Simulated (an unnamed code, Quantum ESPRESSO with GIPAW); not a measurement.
## Rb3SiF7: from the crystal structure to its NMR spectrum

What would the 19F NMR spectrum of Rb3SiF7 look like, and which site gives which line?

Calculated with Quantum ESPRESSO with GIPAW 8.0dev (patched build); DFT, PBEsol, plane-wave PAW (pslibrary 1.0.0 recipes), scalar-relativistic, GIPAW; a patched development version of the program.

## 1. Set-up

It takes space group P4/mbm (No. 127, tetragonal). Conventional cell: a = 7.959 Å, b = 7.959 Å, c = 5.823 Å, α = 90.00°, β = 90.00°, γ = 90.00°. Nearest to Rb lie 10 F at 2.81 to 3.02 Å. Nearest to Rb lie 14 F at 2.91 to 3.47 Å. Nearest to Si lie 6 F at 1.70 to 1.71 Å. Nearest to F lie 6 Rb at 2.88 to 2.91 Å. F has 1 Si at 1.70 Å and 4 Rb at 2.95 to 3.02 Å nearest. F has 1 Si at 1.71 Å and 5 Rb at 2.81 to 3.47 Å nearest. Farther neighbours and most contacts between anions are not listed.

The cell is an entry of the Crystallography Open Database; it need not be the form that is stable at ambient conditions.

This structure had its atoms relaxed beforehand (DFT, PBEsol, plane-wave PAW (pslibrary 1.0.0 recipes), Quantum ESPRESSO with GIPAW), starting from the database entry, since shieldings follow bond lengths closely.

## 2. Self-consistent run

First the ground state. The response equations take the occupied wavefunctions as exact, so conv_thr is set much tighter than for an energy. No empty states are asked for: the response is solved without them. The mesh has a spacing of 0.40 Å⁻¹ at most. The PAW files were made with ld1.x from the pslibrary 1.0.0 recipes, with GIPAW reconstruction switched on (the recipe of F slightly mended, as the packaged one fails to give a sound file).

Input file scf.in:

```
&control
  calculation = 'scf'
  prefix = 'x'
  outdir = './tmp/'
  pseudo_dir = './'
/
&system
  ibrav = 0
  nat = 22
  ntyp = 3
  ecutwfc = 55
  ecutrho = 330
  nbnd = 80
/
&electrons
  conv_thr = 1.0d-10
  mixing_beta = 0.7
  electron_maxstep = 100
/
ATOMIC_SPECIES
  Rb 85.468 Rb.pbesol-spn-kjpaw_psl.1.0.0-gipaw.UPF
  Si 28.085 Si.pbesol-n-kjpaw_psl.1.0.0-gipaw.UPF
  F 18.998 F.pbesol-n-kjpaw_psl.1.0.0-gipaw.UPF
CELL_PARAMETERS angstrom
  7.95900000 0.00000000 0.00000000
  0.00000000 7.95900000 0.00000000
  0.00000000 0.00000000 5.82300000
ATOMIC_POSITIONS crystal
  Rb 0.80553032 0.69446968 0.50000000
  Rb 0.69446968 0.19446968 0.50000000
  Rb 0.19446968 0.30553032 0.50000000
  Rb 0.30553032 0.80553032 0.50000000
  Rb 0.50000000 0.50000000 -0.00000000
  Rb 0.00000000 0.00000000 -0.00000000
  Si 0.50000000 0.00000000 0.00000000
  Si 0.00000000 0.50000000 0.00000000
  F 0.50000000 0.50000000 0.50000000
  F 0.00000000 0.00000000 0.50000000
  F 0.84853242 0.65146758 0.00000000
  F 0.65146758 0.15146758 -0.00000000
  F 0.15146758 0.34853242 0.00000000
  F 0.34853242 0.84853242 -0.00000000
  F 0.10658414 0.60658414 0.79091659
  F 0.39341586 0.10658414 0.79091659
  F 0.89341586 0.39341586 0.79091659
  F 0.60658414 0.89341586 0.79091659
  F 0.60658414 0.89341586 0.20908341
  F 0.89341586 0.39341586 0.20908341
  F 0.39341586 0.10658414 0.20908341
  F 0.10658414 0.60658414 0.20908341
K_POINTS automatic
  2 2 3 0 0 0
```

Run with:

```sh
$ mpirun -np 4 pw.x -nk 4 -in scf.in > scf.out
```

Output:

```text
using ibrav=0 with symmetry is DISCOURAGED, use correct ibrav instead

     bravais-lattice index     =            0
     lattice parameter (alat)  =      15.0403  a.u.
     unit-cell volume          =    2489.2035 (a.u.)^3
     number of atoms/cell      =           22
     number of atomic types    =            3
     number of electrons       =       160.00
     number of Kohn-Sham states=           80
     kinetic-energy cutoff     =      55.0000  Ry
     charge density cutoff     =     330.0000  Ry
     scf convergence threshold =      1.0E-10
     mixing beta               =       0.7000
     number of iterations used =            8  plain     mixing
     Exchange-correlation= SLA-PW-PSX-PSC
                           (   1   4  10   8   0   0   0)
[...]
Rb                9.00    85.46800     Rb( 1.00)
     Si                4.00    28.08500     Si( 1.00)
     F                 7.00    18.99800     F ( 1.00)

     16 Sym. Ops., with inversion, found ( 8 have fractional translation)
[...]
number of k points=     6
[...]
Dense  grid:   251955 G-vectors     FFT dimensions: (  90,  90,  64)

     Smooth grid:   137187 G-vectors     FFT dimensions: (  72,  72,  54)

     Check: negative core charge=   -0.000003

     Initial potential from superposition of free atoms

     starting charge     159.8663, renormalised to     160.0000
     Starting wfcs are  112 randomized atomic wfcs

     Self-consistent Calculation

     iteration #  1     ecut=    55.00 Ry     beta= 0.70
     Davidson diagonalization with overlap
     ethr =  1.00E-02,  avg # of iterations =  2.0

     total energy              =   -2332.64335247 Ry
     estimated scf accuracy    <       2.29323018 Ry

     iteration #  2     ecut=    55.00 Ry     beta= 0.70
     Davidson diagonalization with overlap
     ethr =  1.43E-03,  avg # of iterations =  4.0

     total energy              =   -2333.18348141 Ry
     estimated scf accuracy    <       2.65253242 Ry

     iteration #  3     ecut=    55.00 Ry     beta= 0.70
     Davidson diagonalization with overlap
     ethr =  1.43E-03,  avg # of iterations =  3.0

     total energy              =   -2333.70488024 Ry
     estimated scf accuracy    <       0.13195291 Ry

[...]
total energy              =   -2333.73650567 Ry
[...]
iteration # 12     ecut=    55.00 Ry     beta= 0.70
     Davidson diagonalization with overlap
     ethr =  1.64E-13,  avg # of iterations =  3.7

     total energy              =   -2333.73650567 Ry
     estimated scf accuracy    <          1.7E-10 Ry

     iteration # 13     ecut=    55.00 Ry     beta= 0.70
     Davidson diagonalization with overlap
     ethr =  1.06E-13,  avg # of iterations =  2.5

     End of self-consistent calculation
     [one-electron energies left out]

!    total energy              =   -2333.73650567 Ry
     total all-electron energy =    -39702.106677 Ry
     estimated scf accuracy    <          9.1E-13 Ry

     The total energy is the sum of the following terms:
     one-electron contribution =    -460.00103013 Ry
     hartree contribution      =     323.91153712 Ry
     xc contribution           =    -261.06874250 Ry
     ewald contribution        =    -646.84779412 Ry
     one-center paw contrib.   =   -1289.73047604 Ry

     convergence has been achieved in  13 iterations
[...]
JOB DONE.
```

Elapsed: 2.3 min, on 4 MPI ranks of Arm Neoverse V1, shared host; peak memory 2.1 GiB.

It converged in 13 cycles to an estimated accuracy of 9e-13 Ry, on 6 irreducible k-points.

## 3. Magnetic response

The job finds the current that a weak uniform field induces (applied as a long wave, q_gipaw) and the field that this current makes at each nucleus. On atoms with p or d valence electrons much of the paramagnetic part arises close to the nucleus, where the PAW partial waves rebuild the true states. pawproj makes the reconstruction use the PAW data sets' own projectors.

Input file nmr.in:

```
&inputgipaw
  job = 'nmr'
  prefix = 'x'
  tmp_dir = './tmp/'
  restart_mode = 'from_scratch'
  verbosity = 'low'
  q_gipaw = 0.01
  spline_ps = .true.
  conv_threshold = 1.0d-11
  use_nmr_macroscopic_shape = .false.
  pawproj(1) = .true.
  pawproj(2) = .true.
  pawproj(3) = .true.
/
```

Run with:

```sh
$ mpirun -np 4 gipaw.x -in nmr.in > nmr.out
```

Output:

```text
[banner, memory and clock lines left out]
[a note of our patched build left out]

     Parallelizing q-star over 1 images

     IMPORTANT: XC functional enforced from input :
     Exchange-correlation= PBESOL
                           (   1   4  10   8   0   0   0)
     Any further DFT definition will be discarded
     Please, verify this is what you really want

     Check: negative core charge=   -0.000003
[...]
projs nearly linearly dependent: l=0  n1,n2= 1, 2  s=  0.99580793
[...]
alpha_pv=     47.3838 eV

     spline_ps is .false., expect some extrapolation errors

     q-space interpolation up to    66.00 Rydberg

     GIPAW job: nmr
     NMR macroscopic correction: no
[...]
Computing the magnetic susceptibility     isolve=0    ethr=  0.1000E-10
     Starting from scratch
     k-point #    1 of     6      pool #  1    cpu time:       2.9
[...]
End of magnetic susceptibility calculation

     f-sum rule (1st term):
          -148.3405          0.0000          0.0000
             0.0000       -148.3405          0.0000
             0.0000          0.0000       -148.3579

     f-sum rule (2nd term):
            -5.4023          0.0000          0.0000
             0.0000         -5.4023          0.0000
             0.0000          0.0000         -5.3913

     f-sum rule (should be  -153.7018):
          -153.7428          0.0000          0.0000
             0.0000       -153.7428          0.0000
             0.0000          0.0000       -153.7492

[... susceptibilities left out ...]
     Contributions to the NMR chemical shifts: -------------------------------

     Macroscopic shape contribution in ppm:                    0.00
             0.0000          0.0000          0.0000
             0.0000          0.0000          0.0000
             0.0000          0.0000          0.0000

     Core contribution in ppm:

     Atom  1  Rb  pos: (  0.805530  0.694470  0.365812)  core sigma:        3326.77
     Atom  2  Rb  pos: (  0.694470  0.194470  0.365812)  core sigma:        3326.77
     Atom  3  Rb  pos: (  0.194470  0.305530  0.365812)  core sigma:        3326.77
     Atom  4  Rb  pos: (  0.305530  0.805530  0.365812)  core sigma:        3326.77
     Atom  5  Rb  pos: (  0.500000  0.500000  0.000000)  core sigma:        3326.77
     Atom  6  Rb  pos: (  0.000000  0.000000  0.000000)  core sigma:        3326.77
     Atom  7  Si  pos: (  0.500000  0.000000  0.000000)  core sigma:         836.91
     Atom  8  Si  pos: (  0.000000  0.500000  0.000000)  core sigma:         836.91
     Atom  9  F   pos: (  0.500000  0.500000  0.365812)  core sigma:         305.83
     Atom 10  F   pos: (  0.000000  0.000000  0.365812)  core sigma:         305.83
     Atom 11  F   pos: (  0.848532  0.651468  0.000000)  core sigma:         305.83
     Atom 12  F   pos: (  0.651468  0.151468  0.000000)  core sigma:         305.83
     Atom 13  F   pos: (  0.151468  0.348532  0.000000)  core sigma:         305.83
     Atom 14  F   pos: (  0.348532  0.848532  0.000000)  core sigma:         305.83
     Atom 15  F   pos: (  0.106584  0.606584  0.578654)  core sigma:         305.83
     Atom 16  F   pos: (  0.393416  0.106584  0.578654)  core sigma:         305.83
     Atom 17  F   pos: (  0.893416  0.393416  0.578654)  core sigma:         305.83
     Atom 18  F   pos: (  0.606584  0.893416  0.578654)  core sigma:         305.83
     Atom 19  F   pos: (  0.606584  0.893416  0.152971)  core sigma:         305.83
     Atom 20  F   pos: (  0.893416  0.393416  0.152971)  core sigma:         305.83
     Atom 21  F   pos: (  0.393416  0.106584  0.152971)  core sigma:         305.83
     Atom 22  F   pos: (  0.106584  0.606584  0.152971)  core sigma:         305.83

     Bare contribution in ppm:

     Atom  1  Rb  pos: (  0.805530  0.694470  0.365812)  bare sigma:         109.53
[...]
Atom  2  Rb  pos: (  0.694470  0.194470  0.365812)  bare sigma:         109.53
[...]
Atom  3  Rb  pos: (  0.194470  0.305530  0.365812)  bare sigma:         109.53
[...]
Atom  4  Rb  pos: (  0.305530  0.805530  0.365812)  bare sigma:         109.53
[...]
Atom  5  Rb  pos: (  0.500000  0.500000  0.000000)  bare sigma:         112.23
[...]
Atom  6  Rb  pos: (  0.000000  0.000000  0.000000)  bare sigma:         112.23
[...]
Atom  7  Si  pos: (  0.500000  0.000000  0.000000)  bare sigma:         -26.23
[...]
Atom  8  Si  pos: (  0.000000  0.500000  0.000000)  bare sigma:         -26.23
[...]
Atom  9  F   pos: (  0.500000  0.500000  0.365812)  bare sigma:          79.22
[...]
Atom 10  F   pos: (  0.000000  0.000000  0.365812)  bare sigma:          79.22
[...]
Atom 11  F   pos: (  0.848532  0.651468  0.000000)  bare sigma:          83.76
[...]
Atom 12  F   pos: (  0.651468  0.151468  0.000000)  bare sigma:          83.76
[...]
Atom 13  F   pos: (  0.151468  0.348532  0.000000)  bare sigma:          83.76
[...]
Atom 14  F   pos: (  0.348532  0.848532  0.000000)  bare sigma:          83.76
[...]
Paramagnetic US L_R Q_R contribution in ppm:

     Atom  1  Rb  pos: (  0.805530  0.694470  0.365812)  para_lq sigma:         716.65
[...]
Atom  2  Rb  pos: (  0.694470  0.194470  0.365812)  para_lq sigma:         716.65
[...]
Atom  3  Rb  pos: (  0.194470  0.305530  0.365812)  para_lq sigma:         716.65
[...]
Atom  4  Rb  pos: (  0.305530  0.805530  0.365812)  para_lq sigma:         716.65
[...]
Atom  5  Rb  pos: (  0.500000  0.500000  0.000000)  para_lq sigma:         720.78
[...]
Atom  6  Rb  pos: (  0.000000  0.000000  0.000000)  para_lq sigma:         720.78
[...]
Atom  7  Si  pos: (  0.500000  0.000000  0.000000)  para_lq sigma:          -7.76
[...]
Atom  8  Si  pos: (  0.000000  0.500000  0.000000)  para_lq sigma:          -7.76
[...]
Atom  9  F   pos: (  0.500000  0.500000  0.365812)  para_lq sigma:        -321.49
[...]
Atom 10  F   pos: (  0.000000  0.000000  0.365812)  para_lq sigma:        -321.49
[...]
Atom 11  F   pos: (  0.848532  0.651468  0.000000)  para_lq sigma:        -304.70
[...]
Atom 12  F   pos: (  0.651468  0.151468  0.000000)  para_lq sigma:        -304.70
[...]
Atom 13  F   pos: (  0.151468  0.348532  0.000000)  para_lq sigma:        -304.70
[...]
Atom 14  F   pos: (  0.348532  0.848532  0.000000)  para_lq sigma:        -304.70
[...]
Atom 15  F   pos: (  0.106584  0.606584  0.578654)  para_lq sigma:        -305.02
[...]
Atom 16  F   pos: (  0.393416  0.106584  0.578654)  para_lq sigma:        -305.02
[...]
Atom 17  F   pos: (  0.893416  0.393416  0.578654)  para_lq sigma:        -305.02
[...]
Atom 18  F   pos: (  0.606584  0.893416  0.578654)  para_lq sigma:        -305.02
[...]
Atom 19  F   pos: (  0.606584  0.893416  0.152971)  para_lq sigma:        -305.02
[...]
Atom 20  F   pos: (  0.893416  0.393416  0.152971)  para_lq sigma:        -305.02
[...]
Atom 21  F   pos: (  0.393416  0.106584  0.152971)  para_lq sigma:        -305.02
[...]
Atom 22  F   pos: (  0.106584  0.606584  0.152971)  para_lq sigma:        -305.02
[...]
Total NMR chemical shifts in ppm: ---------------------------------------
     (adopting the Simpson convention for anisotropy and asymmetry)-----------

     Atom  1  Rb  pos: (  0.805530  0.694470  0.365812)  Total sigma:        3146.01
          3150.1910         21.8517          0.0000
            21.8517       3150.1910          0.0000
             0.0000          0.0000       3137.6500

     Rb      1    anisotropy:     39.05    eta:    0.3577
[...]
Atom  2  Rb  pos: (  0.694470  0.194470  0.365812)  Total sigma:        3146.01
[... its tensor is left out ...]
     Atom  3  Rb  pos: (  0.194470  0.305530  0.365812)  Total sigma:        3146.01
[... its tensor is left out ...]
     Atom  4  Rb  pos: (  0.305530  0.805530  0.365812)  Total sigma:        3146.01
[... its tensor is left out ...]
     Atom  5  Rb  pos: (  0.500000  0.500000  0.000000)  Total sigma:        3208.16
          3182.5080          0.7936         -0.0000
            -0.7936       3182.5080         -0.0000
            -0.0000         -0.0000       3259.4558

     Rb      5    anisotropy:     76.95    eta:    0.0000
[...]
Atom  6  Rb  pos: (  0.000000  0.000000  0.000000)  Total sigma:        3208.16
[... its tensor is left out ...]
     Atom  7  Si  pos: (  0.500000  0.000000  0.000000)  Total sigma:         484.13
           483.9119          1.0225          0.0000
             1.0225        483.9119         -0.0000
             0.0000          0.0000        484.5709

     Si      7    anisotropy:     -1.86    eta:    0.2926
[...]
Atom  8  Si  pos: (  0.000000  0.500000  0.000000)  Total sigma:         484.13
[... its tensor is left out ...]
     Atom  9  F   pos: (  0.500000  0.500000  0.365812)  Total sigma:         240.27
           238.5623         -0.6143         -0.0000
             0.6143        238.5623          0.0000
             0.0000          0.0000        243.6761

     F       9    anisotropy:      5.11    eta:    0.0000
[...]
Atom 10  F   pos: (  0.000000  0.000000  0.365812)  Total sigma:         240.27
[... its tensor is left out ...]
     Atom 11  F   pos: (  0.848532  0.651468  0.000000)  Total sigma:         257.80
           269.3939        -35.5662          0.0000
           -35.5662        269.3939          0.0000
             0.0000          0.0000        234.6215

     F      11    anisotropy:     70.74    eta:    0.0168
[...]
Atom 12  F   pos: (  0.651468  0.151468  0.000000)  Total sigma:         257.80
[... its tensor is left out ...]
     Atom 13  F   pos: (  0.151468  0.348532  0.000000)  Total sigma:         257.80
[... its tensor is left out ...]
     Atom 14  F   pos: (  0.348532  0.848532  0.000000)  Total sigma:         257.80
[... its tensor is left out ...]
     Atom 15  F   pos: (  0.106584  0.606584  0.578654)  Total sigma:         263.17
           256.5475         25.7764        -38.7263
            25.7764        256.5475        -38.7263
           -36.6235        -36.6235        276.4043

     F      15    anisotropy:    104.34    eta:    0.0686
[...]
Atom 16  F   pos: (  0.393416  0.106584  0.578654)  Total sigma:         263.17
[... its tensor is left out ...]
     Atom 17  F   pos: (  0.893416  0.393416  0.578654)  Total sigma:         263.17
[... its tensor is left out ...]
     Atom 18  F   pos: (  0.606584  0.893416  0.578654)  Total sigma:         263.17
[... its tensor is left out ...]
     Atom 19  F   pos: (  0.606584  0.893416  0.152971)  Total sigma:         263.17
[... its tensor is left out ...]
     Atom 20  F   pos: (  0.893416  0.393416  0.152971)  Total sigma:         263.17
[... its tensor is left out ...]
     Atom 21  F   pos: (  0.393416  0.106584  0.152971)  Total sigma:         263.17
[... its tensor is left out ...]
     Atom 22  F   pos: (  0.106584  0.606584  0.152971)  Total sigma:         263.17
[... its tensor is left out ...]
```

Wall time 24 min (4 MPI ranks); peak memory 1.4 GiB.

The f-sum rule is met to 0.047 of 153.7 (0.03 %). Converged shieldings require that this miss be small, but a small miss does not prove them.

From the symmetric part of each tensor, with principal values σ11 ≤ σ22 ≤ σ33: σ_iso is their mean, the span is σ33 − σ11 and the skew 3(σ_iso − σ22)/span. (gipaw.x prints an anisotropy in another convention.)

| site | atom no. | atoms in cell | σ_iso (ppm) | span (ppm) | skew |
| --- | --- | --- | --- | --- | --- |
| Rb(1) | 1 | 4 | 3146 | 44 | 0.57 |
| Rb(2) | 5 | 2 | 3208 | 77 | 1.00 |
| Si | 7 | 2 | 484.1 | 2.0 | -0.64 |
| F(1) | 9 | 2 | 240.3 | 5.1 | 1.00 |
| F(2) | 11 | 4 | 257.8 | 71.1 | 0.98 |
| F(3) | 15 | 8 | 263.2 | 106.7 | 0.91 |

The macroscopic shape term is switched off. For a spherical sample the valence susceptibility of this run would add about 9 ppm to every site, a rough estimate, since the susceptibility converges slowly and lacks part of the PAW terms. Differences within the crystal don't depend on it, but shieldings of different compounds can't be compared to better than a few ppm without it.

An axis of order three or more runs through Rb(2) and F(1), so two principal values coincide and the skew is ±1. In this run the largest span is that of F(3) (site symmetry m), with principal values 226.0, 230.8 and 332.7 ppm. On F(2) the most shielded direction lies along its short bond to Si: a field along the bond can't mix the bonding orbital with those across it, so the paramagnetic term is smallest there. On F(3) the most shielded direction lies along its short bond to Si: a field along the bond can't mix the bonding orbital with those across it, so the paramagnetic term is smallest there.

(Continued in part 2 of 2.)

[Banner, clock, file and message-heading lines were taken out of the pw.x and gipaw.x logs.]

[Logs are printed without paths, hosts, clocks, repeated set-up lines and the standing remarks that a program may print on its own settings, such as how far it seeks lower states.]

[Hosts, paths, dates, database ids (printed as entryN), source tags and the programs' standing remarks are cut or masked in the printed files.]

[Where no reference line passes its bar on scatter, no shift is given, so a measured shift of this compound may stand uncompared.]
